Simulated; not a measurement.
# In_Sr (0) in a 54-atom cell of SrO (Fm-3m)

One charge state (0) of a substitutional impurity in SrO (Fm-3m), run in a cell of 54 host atoms with 1 Sr taken out and 1 In put in.

Calculated with an electronic-structure code; plane-wave PAW DFT, r2SCAN; relaxation and single points of a defect supercell.

## 1. Starting point

The cell holds 54 atoms: 26 Sr, 27 O and 1 In. Cell: a = 10.947 Å, b = 10.947 Å, c = 10.947 Å, α = 60.0°, β = 60.0°, γ = 60.0°. It derives from SrO (space group Fm-3m). Nearest the centre at fractional (0.500, 0.500, 0.500): In27 at 0.00 Å, O30 at 2.58 Å, O36 at 2.58 Å, O52 at 2.58 Å, O48 at 2.58 Å, O46 at 2.58 Å, O34 at 2.58 Å, Sr11 at 3.65 Å.

Screening for the image-charge correction: ε∞ = 3.86, ε0 = 21.43, computed on the host (DFPT, PBEsol, on the r2SCAN cell), and a cell off the functional's own equilibrium shifts the ionic part.

The cell's shortest repeat is 10.9 Å.

The run is spin-polarised, with the moment locked to 1 μB.

## 2. Relaxation, r2SCAN

Random displacements of about 0.05 Å break the site symmetry at the start, so that the relaxation can reach a distorted minimum if there is one. Forces are taken at one point at (¼, ¼, ¼). The electron count is odd, so at least one spin is unpaired; this run locks the moment at 1 μB.

Contents of q0_M1.relax/input.yaml:

```yaml
crystal:
  lattice:
    - [0.0, 7.74040792, 7.74040792]
    - [7.74040792, 0.0, 7.74040792]
    - [7.74040792, 7.74040792, 0.0]
  atoms:
    - { symbol: Sr, position: [0.16666667, 0.16666667, 0.16666667] }
    - { symbol: O, position: [0.0, 0.0, 0.0] }
    - { symbol: Sr, position: [0.16666667, 0.16666667, 0.5] }
    - { symbol: O, position: [0.0, 0.0, 0.33333333] }
    - { symbol: Sr, position: [0.16666667, 0.16666667, 0.83333333] }
    - { symbol: O, position: [0.0, 0.0, 0.66666667] }
    - { symbol: Sr, position: [0.16666667, 0.5, 0.16666667] }
    - { symbol: O, position: [0.0, 0.33333333, 0.0] }
    - { symbol: Sr, position: [0.16666667, 0.5, 0.5] }
    - { symbol: O, position: [0.0, 0.33333333, 0.33333333] }
    - { symbol: Sr, position: [0.16666667, 0.5, 0.83333333] }
    - { symbol: O, position: [0.0, 0.33333333, 0.66666667] }
    - { symbol: Sr, position: [0.16666667, 0.83333333, 0.16666667] }
    - { symbol: O, position: [0.0, 0.66666667, 0.0] }
    - { symbol: Sr, position: [0.16666667, 0.83333333, 0.5] }
    - { symbol: O, position: [0.0, 0.66666667, 0.33333333] }
    - { symbol: Sr, position: [0.16666667, 0.83333333, 0.83333333] }
    - { symbol: O, position: [0.0, 0.66666667, 0.66666667] }
    - { symbol: Sr, position: [0.5, 0.16666667, 0.16666667] }
    - { symbol: O, position: [0.33333333, 0.0, 0.0] }
    - { symbol: Sr, position: [0.5, 0.16666667, 0.5] }
    - { symbol: O, position: [0.33333333, 0.0, 0.33333333] }
    - { symbol: Sr, position: [0.5, 0.16666667, 0.83333333] }
    - { symbol: O, position: [0.33333333, 0.0, 0.66666667] }
    - { symbol: Sr, position: [0.5, 0.5, 0.16666667] }
    - { symbol: O, position: [0.33333333, 0.33333333, 0.0] }
    - { symbol: In, position: [0.5, 0.5, 0.5] }
    - { symbol: O, position: [0.33333333, 0.33333333, 0.33333333] }
    - { symbol: Sr, position: [0.5, 0.5, 0.83333333] }
    - { symbol: O, position: [0.33333333, 0.33333333, 0.66666667] }
    - { symbol: Sr, position: [0.5, 0.83333333, 0.16666667] }
    - { symbol: O, position: [0.33333333, 0.66666667, 0.0] }
    - { symbol: Sr, position: [0.5, 0.83333333, 0.5] }
    - { symbol: O, position: [0.33333333, 0.66666667, 0.33333333] }
    - { symbol: Sr, position: [0.5, 0.83333333, 0.83333333] }
    - { symbol: O, position: [0.33333333, 0.66666667, 0.66666667] }
    - { symbol: Sr, position: [0.83333333, 0.16666667, 0.16666667] }
    - { symbol: O, position: [0.66666667, 0.0, 0.0] }
    - { symbol: Sr, position: [0.83333333, 0.16666667, 0.5] }
    - { symbol: O, position: [0.66666667, 0.0, 0.33333333] }
    - { symbol: Sr, position: [0.83333333, 0.16666667, 0.83333333] }
    - { symbol: O, position: [0.66666667, 0.0, 0.66666667] }
    - { symbol: Sr, position: [0.83333333, 0.5, 0.16666667] }
    - { symbol: O, position: [0.66666667, 0.33333333, 0.0] }
    - { symbol: Sr, position: [0.83333333, 0.5, 0.5] }
    - { symbol: O, position: [0.66666667, 0.33333333, 0.33333333] }
    - { symbol: Sr, position: [0.83333333, 0.5, 0.83333333] }
    - { symbol: O, position: [0.66666667, 0.33333333, 0.66666667] }
    - { symbol: Sr, position: [0.83333333, 0.83333333, 0.16666667] }
    - { symbol: O, position: [0.66666667, 0.66666667, 0.0] }
    - { symbol: Sr, position: [0.83333333, 0.83333333, 0.5] }
    - { symbol: O, position: [0.66666667, 0.66666667, 0.33333333] }
    - { symbol: Sr, position: [0.83333333, 0.83333333, 0.83333333] }
    - { symbol: O, position: [0.66666667, 0.66666667, 0.66666667] }
  host:
    repeats: [3, 3, 3]
    atoms:
      - { symbol: Sr, position: [0.5, 0.5, 0.5] }
      - { symbol: O, position: [0.0, 0.0, 0.0] }
basis:
  ecutwfc: 500
  xc_grid: 2
hamiltonian:
  xc: r2scan
  pseudopotentials: { kind: paw, paw: { folder: soft_1 } }
kpoints:
  mp_grid: { grid: [1, 1, 1], shift: [0.25, 0.25, 0.25] }
magnetization:
  spin_polarized: true
  initial_magnetization: 1
  spin_locking: { lock_magnetization: hard }
scf:
  occupations: { method: fixed }
  max_iter: 60
output:
  forces: true
  charged_corrections:
    epsilon: 3.86
    static_epsilon: 21.43
    defect_position: [0.5, 0.5, 0.5]
relax:
  f_tol: 0.02
  max_steps: 80
  random_displacement: { amplitude: 0.05, seed: 373 }
checkpoint:
  write: "../q0_M1.relax.run"
  compress: false
  write_wavefunctions: true
  write_every: 100000
```

On the command line:

```bash
> dft run input.yaml --threads 4 --pin off --max-ram 15073MiB --backend cpu --events-out ev --progress --plain --runs-dir out
```

Numbers of over 12 decimals in the logs are rounded to 6 here.

Output:

```text
[... repeated set-up lines and file paths are left out, and long positions are rounded to six places ...]
Warning: This run holds its total moment fixed (magnetization.spin_locking.lock_magnetization: hard) and mixes its density by anderson or broyden (scf.mixing.algorithm, typed or taken by auto). [...]
Engine: dft, x86_64-unknown-linux-gnu
Pseudopotentials: kind: paw
Pseudopotential: Sr, paw, valence charge 10, recommended cutoff 500 eV (meta_gga), soft_1/Sr.paw
Pseudopotential: O, paw, valence charge 6, recommended cutoff 500 eV (meta_gga), soft_1/O.paw
Pseudopotential: In, paw, valence charge 13, recommended cutoff 500 eV (meta_gga), soft_1/In.paw
Functional definition: r2SCAN
  parameter k0 = 0.174
  parameter k1 = 0.065
  parameter a1 = 4.9479
  exchange = r2scan_x(k0 = k0, k1 = k1, a1 = a1)
  correlation = r2scan_c
Crystal: 54 atoms, lattice volume = 927.516 Å³
Basis set: ecut = 500 eV, 23505 PW (Γ), exchange–correlation on 160×160×160 points (8 copies of the dense FFT grid, shifted against one another)
Bands: 272, of which v1, the nominal top of the filled ones, is band 218 counted from 1 (217 counted from 0)
Symmetry: 1 space group operations
k-points: 1
Non-local potential: Sr, projectors of the file, l = 0: 3, l = 1: 2, l = 2: 2
Non-local potential: O, projectors of the file, l = 0: 2, l = 1: 2, l = 2: 1
Non-local potential: In, projectors of the file, l = 0: 2, l = 1: 2, l = 2: 2, l = 3: 1
PAW form: soft (Blöchl's): semilocal exchange-correlation on the pseudo side does not see the compensation charge
PAW frozen core: Sr, regenerated for the run's functional (the file was generated under x = pbe(κ = 0.804, μ = 0.219515), c = pbe(β = 0.066725))
PAW frozen core: O, regenerated for the run's functional (the file was generated under x = pbe(κ = 0.804, μ = 0.219515), c = pbe(β = 0.066725))
PAW frozen core: In, regenerated for the run's functional (the file was generated under x = pbe(κ = 0.804, μ = 0.219515), c = pbe(β = 0.066725))
PAW one-centre angular grid: Sr, 302 points (default); XC on 160 Gauss nodes
PAW one-centre angular grid: O, 302 points (default); XC on 160 Gauss nodes
PAW one-centre angular grid: In, 590 points (default); XC on 160 Gauss nodes
Initial density: superposition of atomic densities (chi_scale 0.1, normalization cell, long waves kept (reshape's long-wave potential 0.16 eV rms))
Starting moments: Σ|m| = 1 μB on 54 of 54 sites
Initial wavefunctions: pseudopotential atomic-orbital guess
Functional: x = r2scan, c = r2scan; τ floored in thin density (d = 2e-4 eV/Å³)
SCF iter   1: F=—  HF=-113485.426239 eV  |F-HF|=—  |Δ(HF+E_count)|=         —  Δρ=3.84e-2 (↑3.84e-2 ↓3.78e-2)  dr2=5.33e1  dr2_τ=4.92e-1  dr2_m=8.81e-3  M=1.000 μB ∫|m|=1.011 μB  β_m=1.20  ethr=3.10e-3  ⟨swp⟩=14.0  Hψ=3186  notcnv=0  defer=108
preconditioner: auto → Resta (q_TF=auto, 2.405 Å⁻¹)  ε∞=3.2  [insulator: Δε(μ)=0.003 eV  Ē_g=15.952 eV  n_scr=228 (ndim 8)  ℏωp=23.9 eV  f_vac=0.000  ε∞_Penn≈3.2]
spin=Collinear: Resta preconditioning applied to the charge; magnetization (m = ρ↑ − ρ↓) channel mixes plain (no charge-response kernel on spin).
SCF iter   2: F=—  HF=-113481.230871 eV  |F-HF|=—  |Δ(HF+E_count)|=    4.20e0  Δρ=1.65e-2 (↑1.58e-2 ↓1.65e-2)  dr2=1.08e1  dr2_τ=1.88e-1  dr2_m=5.85e-2  M=1.000 μB ∫|m|=1.114 μB  β_m=1.20  ethr=3.10e-3  ⟨swp⟩=5.0  Hψ=1167  notcnv=0  defer=102  κ⁻¹=1.0e0(r=1)
SCF iter   3: F=—  HF=-113481.509955 eV  |F-HF|=—  |Δ(HF+E_count)|=   2.79e-1  Δρ=1.04e-2 (↑1.04e-2 ↓1.03e-2)  dr2=4.98e0  dr2_τ=3.73e-2  dr2_m=3.06e-3  M=1.000 μB ∫|m|=1.173 μB  β_m=1.20  ethr=2.48e-3  ⟨swp⟩=2.0  Hψ=671  notcnv=0  defer=102  κ⁻¹=3.6e-2(r=2)
SCF iter   4: F=—  HF=-113482.589772 eV  |F-HF|=—  |Δ(HF+E_count)|=    1.08e0  Δρ=4.23e-3 (↑3.95e-3 ↓4.23e-3)  dr2=6.65e-1  dr2_τ=5.42e-3  dr2_m=1.25e-2  M=1.000 μB ∫|m|=1.207 μB  β_m=1.20  ethr=1.14e-3  ⟨swp⟩=4.0  Hψ=981  notcnv=0  defer=102  κ⁻¹=1.0e-2(r=3)
SCF iter   5: F=—  HF=-113482.723257 eV  |F-HF|=—  |Δ(HF+E_count)|=   1.33e-1  Δρ=2.15e-3 (↑2.15e-3 ↓2.04e-3)  dr2=1.25e-1  dr2_τ=1.94e-3  dr2_m=1.37e-3  M=1.000 μB ∫|m|=1.180 μB  β_m=1.20  ethr=1.53e-4  ⟨swp⟩=4.0  Hψ=873  notcnv=0  defer=105  κ⁻¹=2.7e-3(r=4)
SCF iter   6: F=—  HF=-113482.749728 eV  |F-HF|=—  |Δ(HF+E_count)|=   2.65e-2  Δρ=1.31e-3 (↑1.29e-3 ↓1.31e-3)  dr2=4.60e-2  dr2_τ=7.38e-4  dr2_m=2.67e-4  M=1.000 μB ∫|m|=1.168 μB  β_m=1.20  ethr=2.87e-5  ⟨swp⟩=4.5  Hψ=535  notcnv=0  defer=105  κ⁻¹=6.0e-4(r=5)
SCF iter   7: F=—  HF=-113482.764866 eV  |F-HF|=—  |Δ(HF+E_count)|=   1.51e-2  Δρ=3.48e-4 (↑3.48e-4 ↓3.45e-4)  dr2=2.99e-3  dr2_τ=7.86e-5  dr2_m=4.11e-5  M=1.000 μB ∫|m|=1.169 μB  β_m=1.20  ethr=1.06e-5  ⟨swp⟩=5.0  Hψ=626  notcnv=0  defer=105  κ⁻¹=1.3e-4(r=6)
SCF iter   8: F=—  HF=-113482.768388 eV  |F-HF|=—  |Δ(HF+E_count)|=   3.52e-3  Δρ=1.72e-4 (↑1.72e-4 ↓1.69e-4)  dr2=5.87e-4  dr2_τ=1.62e-5  dr2_m=1.53e-6  M=1.000 μB ∫|m|=1.170 μB  β_m=1.20  ethr=6.87e-7  ⟨swp⟩=3.0  Hψ=1065  notcnv=0  defer=105  κ⁻¹=6.8e-6(r=7)
SCF iter   9: F=—  HF=-113482.768620 eV  |F-HF|=—  |Δ(HF+E_count)|=   2.32e-4  Δρ=9.04e-5 (↑8.84e-5 ↓9.04e-5)  dr2=1.41e-4  dr2_τ=6.35e-6  dr2_m=8.28e-7  M=1.000 μB ∫|m|=1.169 μB  β_m=1.20  ethr=1.35e-7  ⟨swp⟩=2.5  Hψ=754  notcnv=0  defer=105  κ⁻¹=3.4e-6(r=8)
SCF iter  10: F=—  HF=-113482.768743 eV  |F-HF|=—  |Δ(HF+E_count)|=   1.24e-4  Δρ=2.79e-5 (↑2.79e-5 ↓2.77e-5)  dr2=1.46e-5  dr2_τ=4.61e-7  dr2_m=8.23e-8  M=1.000 μB ∫|m|=1.169 μB  β_m=1.20  ethr=3.23e-8  ⟨swp⟩=2.5  Hψ=778  notcnv=0  defer=105  κ⁻¹=2.8e-6(r=8)
SCF iter  11: F=-113482.768752 eV  HF=-113482.768750 eV  |F-HF|=2.78e-6  |Δ(HF+E_count)|=   6.19e-6  Δρ=1.77e-5 (↑1.77e-5 ↓1.77e-5)  dr2=5.83e-6  dr2_τ=1.76e-7  dr2_m=1.25e-8  M=1.000 μB ∫|m|=1.169 μB  ethr=2.30e-9  ⟨swp⟩=4.0  Hψ=1424  notcnv=0
SCF 1 converged in 11 iterations: F = -113482.768752 eV  dr2 = 5.83e-6
  greatest PAW one-centre occupation: 0.989 electrons in one spin orbital (limit 2), on the Sr atom at site 30 (counted from 0), in its partial waves of l = 0
relax step   1: F+E_penalty+E_count = -113482.76875235 eV  Δ(F+E_penalty+E_count) = +0.000e0 eV  max|allowed force component| = 6.951e-1 eV/Å  Δτ_max = 0.0000 Å  (11 SCF iters, dr2 threshold 1.00e-5 eV, accepted)
[... the SCF cycles and remarks between the steps are left out from here to the last step ...]
relax step   2: F+E_penalty+E_count = -113481.45477582 eV  Δ(F+E_penalty+E_count) = +1.314e0 eV  max|allowed force component| = 1.715e0 eV/Å  Δτ_max = 0.1981 Å  (9 SCF iters, dr2 threshold 3.02e-5 eV, rejected (line search))
[...]
relax step  13: F+E_penalty+E_count = -113483.24714168 eV  Δ(F+E_penalty+E_count) = -6.974e-3 eV  max|allowed force component| = 8.655e-2 eV/Å  Δτ_max = 0.0354 Å  (8 SCF iters, dr2 threshold 3.19e-6 eV, accepted)
relax step  14: F+E_penalty+E_count = -113483.25499831 eV  Δ(F+E_penalty+E_count) = -7.857e-3 eV  max|allowed force component| = 2.437e-2 eV/Å  Δτ_max = 0.0473 Å  (8 SCF iters, dr2 threshold 6.26e-6 eV, accepted)
SCF iter   1: F=—  HF=-113483.253063 eV  |F-HF|=—  |Δ(HF+E_count)|=         —  Δρ=1.10e-4 (↑8.36e-5 ↓1.10e-4)  dr2=1.87e-4  dr2_τ=7.08e-4  dr2_m=8.59e-6  M=1.000 μB ∫|m|=1.175 μB  β_m=1.20  ethr=6.22e-7  ⟨swp⟩=5.0  Hψ=1186  notcnv=0  defer=104
SCF iter   2: F=—  HF=-113483.253474 eV  |F-HF|=—  |Δ(HF+E_count)|=   4.10e-4  Δρ=6.04e-5 (↑6.04e-5 ↓5.76e-5)  dr2=7.93e-5  dr2_τ=1.83e-6  dr2_m=2.78e-7  M=1.000 μB ∫|m|=1.175 μB  β_m=1.20  ethr=4.30e-8  ⟨swp⟩=2.5  Hψ=1019  notcnv=0  defer=104  κ⁻¹=1.0e0(r=1)
SCF iter   3: F=—  HF=-113483.255191 eV  |F-HF|=—  |Δ(HF+E_count)|=   1.72e-3  Δρ=3.83e-5 (↑3.73e-5 ↓3.83e-5)  dr2=3.35e-5  dr2_τ=6.71e-7  dr2_m=2.58e-8  M=1.000 μB ∫|m|=1.175 μB  β_m=1.20  ethr=1.82e-8  ⟨swp⟩=2.0  Hψ=528  notcnv=0  defer=102  κ⁻¹=1.5e-2(r=2)
SCF iter   4: F=—  HF=-113483.255193 eV  |F-HF|=—  |Δ(HF+E_count)|=   2.14e-6  Δρ=9.04e-6 (↑8.99e-6 ↓9.04e-6)  dr2=2.43e-6  dr2_τ=4.68e-8  dr2_m=2.01e-8  M=1.000 μB ∫|m|=1.175 μB  β_m=1.20  ethr=7.70e-9  ⟨swp⟩=3.0  Hψ=762  notcnv=0  defer=102  κ⁻¹=1.4e-3(r=3)
SCF iter   5: F=—  HF=-113483.255194 eV  |F-HF|=—  |Δ(HF+E_count)|=   5.38e-7  Δρ=5.34e-6 (↑5.34e-6 ↓5.31e-6)  dr2=9.17e-7  dr2_τ=1.13e-8  dr2_m=2.14e-9  M=1.000 μB ∫|m|=1.175 μB  β_m=1.20  ethr=5.59e-10  ⟨swp⟩=2.0  Hψ=799  notcnv=0  defer=102  κ⁻¹=4.3e-4(r=4)
SCF iter   6: F=—  HF=-113483.255194 eV  |F-HF|=—  |Δ(HF+E_count)|=   1.76e-7  Δρ=2.38e-6 (↑2.38e-6 ↓2.37e-6)  dr2=1.48e-7  dr2_τ=2.91e-9  dr2_m=2.60e-9  M=1.000 μB ∫|m|=1.175 μB  β_m=1.20  ethr=2.11e-10  ⟨swp⟩=2.0  Hψ=618  notcnv=0  defer=102  κ⁻¹=1.1e-4(r=5)
SCF iter   7: F=-113483.255194 eV  HF=-113483.255194 eV  |F-HF|=1.28e-8  |Δ(HF+E_count)|=   5.38e-8  Δρ=1.15e-6 (↑1.15e-6 ↓1.11e-6)  dr2=1.98e-8  dr2_τ=6.64e-10  dr2_m=1.82e-10  M=1.000 μB ∫|m|=1.175 μB  ethr=2.30e-11  ⟨swp⟩=4.5  Hψ=1584  notcnv=0
SCF 15 converged in 7 iterations: F = -113483.255194 eV  dr2 = 1.98e-8
relax step  15: F+E_penalty+E_count = -113483.25519387 eV  Δ(F+E_penalty+E_count) = -1.956e-4 eV  max|allowed force component| = 1.653e-3 eV/Å  Δτ_max = 0.0041 Å  (7 SCF iters, accepted)
NSCF: frozen V_eff on 1 k-points
the band table was solved once a step of the walk had ended and its energy, with any forces and stress, was formed, with the checks that follow a solve (2865 applications of the Hamiltonian). They found nothing against the state; [...]
iter 1 solved again at ethr=4.56e-12 eV; its pass at ethr=3.10e-3 eV (dr2=1.99e-8 eV) is discarded
SCF iter   1: F=—  HF=-113483.255194 eV  |F-HF|=—  |Δ(HF+E_count)|=         —  Δρ=1.15e-6 (↑1.15e-6 ↓1.11e-6)  dr2=1.98e-8  dr2_τ=6.63e-10  dr2_m=1.82e-10  M=1.000 μB ∫|m|=1.175 μB  β_m=1.20  ethr=4.56e-12  ⟨swp⟩=2.0  Hψ=1658  notcnv=0
SCF iter   2: F=-113483.255194 eV  HF=-113483.255194 eV  |F-HF|=8.19e-9  |Δ(HF+E_count)|=   6.23e-9  Δρ=8.32e-7 (↑8.19e-7 ↓8.32e-7)  dr2=1.15e-8  dr2_τ=3.28e-10  dr2_m=1.09e-11  M=1.000 μB ∫|m|=1.175 μB  ethr=4.55e-12  ⟨swp⟩=2.5  Hψ=985  notcnv=0
SCF 16 converged in 2 iterations: F = -113483.255194 eV  dr2 = 1.15e-8
NSCF: frozen V_eff on 1 k-points
the band table was solved once a step of the walk had ended and its energy, with any forces and stress, was formed, with the checks that follow a solve (1917 applications of the Hamiltonian). They found nothing against the state; [...]
SCF converged after 2 iterations
Stability not checked: this state was not tested for a lower state beside it, because the mixer in use, unlike msr1, does not test its closes by its own steps (another_mixer; see scf.mixing.algorithm and scf.lower_state_search)
Magnetization: 1.0000 μB (218.0000 up, 217.0000 down)
Absolute magnetization: 1.1583 μB (∫|ρ↑−ρ↓|, with the PAW one-centre terms)
Spin contamination: 0.0038 ħ² per cell (⟨S²⟩ above its minimum at these occupations)
Per-site moments (μB) at R_I (Å): [(4.1716158638493535e-5, 1.061150), (0.00766255, 1.047918), (3.356178182731703e-5, 1.063216), [... 51 left out ...]
Free energy (F): -113483.255194 eV
Harris-Foulkes:  -113483.255194 eV  (|F-HF|=8.19e-9)
Internal energy: -113483.255194 eV  (E = F + TS)
E sigma→0 (E₀):  -113483.255194 eV
Fermi energy:    9.545734 (↑ 9.545734, ↓ 7.426909) eV
--- Per-component energies (eV) ---
  E_band       = -1893.716308
  E_kinetic    = 10928.413437
  E_local      = -24507.979158  (includes V_loc(G=0)·N_el)
  E_nonlocal   = 7771.127500
  E_hartree    = 6738.000453
  E_xc         = -6392.064477
  E_vxc        = -7367.371628  (∫ρ·V_xc dr)
  E_paw        = -79182.190497  (= ΣΔE_a)
  E_vpaw       = -2618.450947  (= ΣTr[D̂ρ^β])
  E_aug_tail   = 0.007151  (compensation charges beyond the density's cutoff)
  E_vtau       = 424.536691  (kinetic-family band-sum trace: ∫τ·v_τ [+ j·A + Jᵃ·Aᵃ] dr)
  E_ewald      = -28834.875801
  E_core_change = -3.693802  (= ΣΔE_core)
  E_smearing   = -0.000000  (= −TS)
  E_closure    = 0.000000  (closes the sum)
  Σ components = -113483.255194   (vs F -113483.255194, Δ=0.00e0)
--- Forces (eV/Å), atoms counted from 1 ---
  atom   1  Sr     0.00013478     0.00003052     0.00068431
  atom   2  O      0.00042104     0.00028336    -0.00027216
  [... 6 atoms left out ...]
  atom   9  Sr     0.00012733     0.00024291    -0.00037635
  [... 1 atom left out ...]
  atom  11  Sr     0.00031505    -0.00014223    -0.00017012
  [... 3 atoms left out ...]
  atom  15  Sr     0.00048964     0.00030190    -0.00015779
  [... 11 atoms left out ...]
  atom  27  In     0.00012675     0.00007740    -0.00064079
  [... 2 atoms left out ...]
  atom  30  O      0.00041651     0.00001565     0.00155239
  [... 3 atoms left out ...]
  atom  34  O      0.00087584     0.00072883    -0.00104792
  [... 1 atom left out ...]
  atom  36  O     -0.00083915     0.00049311    -0.00070432
  [... 9 atoms left out ...]
  atom  46  O      0.00046405     0.00045731    -0.00092293
  [... 1 atom left out ...]
  atom  48  O      0.00084365     0.00036837    -0.00065716
  [... 3 atoms left out ...]
  atom  52  O      0.00068854     0.00036741     0.00083509
  [... 2 atoms left out ...]
  max |Σ_I F_I| component: 7.80e-3 eV/Å
--- Band table (eV) ---
  k-point 0 ↑: bands = ["-25.9421", "-25.9013", "-25.8986", "-25.8449", [... 264 left out ...] "15.5116", "15.5710", "15.5829", "15.7779"]
  k-point 0 ↓: bands = ["-25.9392", "-25.8983", "-25.8954", "-25.8449", [... 264 left out ...] "15.5222", "15.5756", "15.5884", "15.8069"]
--- Relaxed structure (15 steps of the walk, 14 accepted, 0 SCFs on fresh bases) ---
  F+E_penalty+E_count = -113483.25519387 eV   max|allowed force component| = 1.653e-3 eV/Å
  atoms:
    - { symbol: Sr, position: [0.166340, 0.165619, 0.167523] }
    - { symbol: O, position: [0.003524, 0.002826, -0.009896] }
    [... 6 atoms left out ...]
    - { symbol: Sr, position: [0.168268, 0.503070, 0.497342] }
    [... 1 atom left out ...]
    - { symbol: Sr, position: [0.163483, 0.499005, 0.837805] }
    [... 3 atoms left out ...]
    - { symbol: Sr, position: [0.168266, 0.830689, 0.497374] }
    [... 11 atoms left out ...]
    - { symbol: In, position: [0.490328, 0.489628, 0.529751] }
    [... 2 atoms left out ...]
    - { symbol: O, position: [0.341330, 0.340623, 0.662769] }
    [... 3 atoms left out ...]
    - { symbol: O, position: [0.321394, 0.676803, 0.324355] }
    [... 1 atom left out ...]
    - { symbol: O, position: [0.341308, 0.654643, 0.662699] }
    [... 9 atoms left out ...]
    - { symbol: O, position: [0.677504, 0.320689, 0.324363] }
    [... 1 atom left out ...]
    - { symbol: O, position: [0.655314, 0.340636, 0.662664] }
    [... 3 atoms left out ...]
    - { symbol: O, position: [0.677453, 0.676748, 0.324391] }
    [... 2 atoms left out ...]
```

It took 13 min on 4 threads of Intel Xeon Platinum 8259CL at 2.50GHz (Skylake/Cascade Lake), shared host; peak memory 4 GiB.

Relaxation path:

```tsv
step	energy less that of the first step (eV)	largest force component (eV/Å)
1	0.0000	0.6951
2	1.3140	1.7148
3	-0.4277	0.0445
4	-0.4314	0.0373
5	-0.4328	0.0381
6	-0.4340	0.0394
7	-0.4353	0.0421
8	-0.4362	0.0408
9	-0.4373	0.0446
10	-0.4384	0.0478
11	-0.4684	0.0676
12	-0.4714	0.0618
13	-0.4784	0.0865
14	-0.4862	0.0244
15	-0.4864	0.0017
```

Relaxation step 2 was tried and not accepted.

The atoms that moved most (Å, from the sites as typed, ahead of the random displacement, the mean shift of all atoms taken out):

```tsv
atom	dx	dy	dz	length
In27	0.156	0.156	-0.156	0.270
O34	0.015	-0.161	-0.015	0.163
O46	-0.161	0.015	-0.015	0.163
O52	0.015	0.015	0.161	0.162
O48	0.032	-0.118	-0.032	0.127
O30	0.032	0.032	0.118	0.126
O36	-0.118	0.032	-0.032	0.126
O2	-0.049	-0.049	0.048	0.084
```

The largest force component ends at 0.0017 eV/Å, within the tolerance of 0.02 eV/Å. The energy fell by 0.49 eV, counted from the randomly displaced start.

Neighbours of In27 at the end:

```tsv
atom	distance (Å)
O48	2.313
O36	2.313
O30	2.313
O52	2.904
O46	2.904
O34	2.904
Sr11	3.478
Sr23	3.478
Sr29	3.478
```

(Continued in part 2 of 2.)

[Logs are printed without paths, hosts, clocks, repeated set-up lines and the standing remarks that a program may print on its own settings, such as how far it seeks lower states.]

[Hosts, paths, dates, database ids (printed as entryN), source tags and the programs' standing remarks are cut or masked in the printed files.]

[A defect's name tells the site on which it was built; relaxed atoms can leave that site.]

[For some hosts the program warned that the k-mesh of the response run may be too coarse for force constants and the static dielectric constant; such warnings are not shown here.]
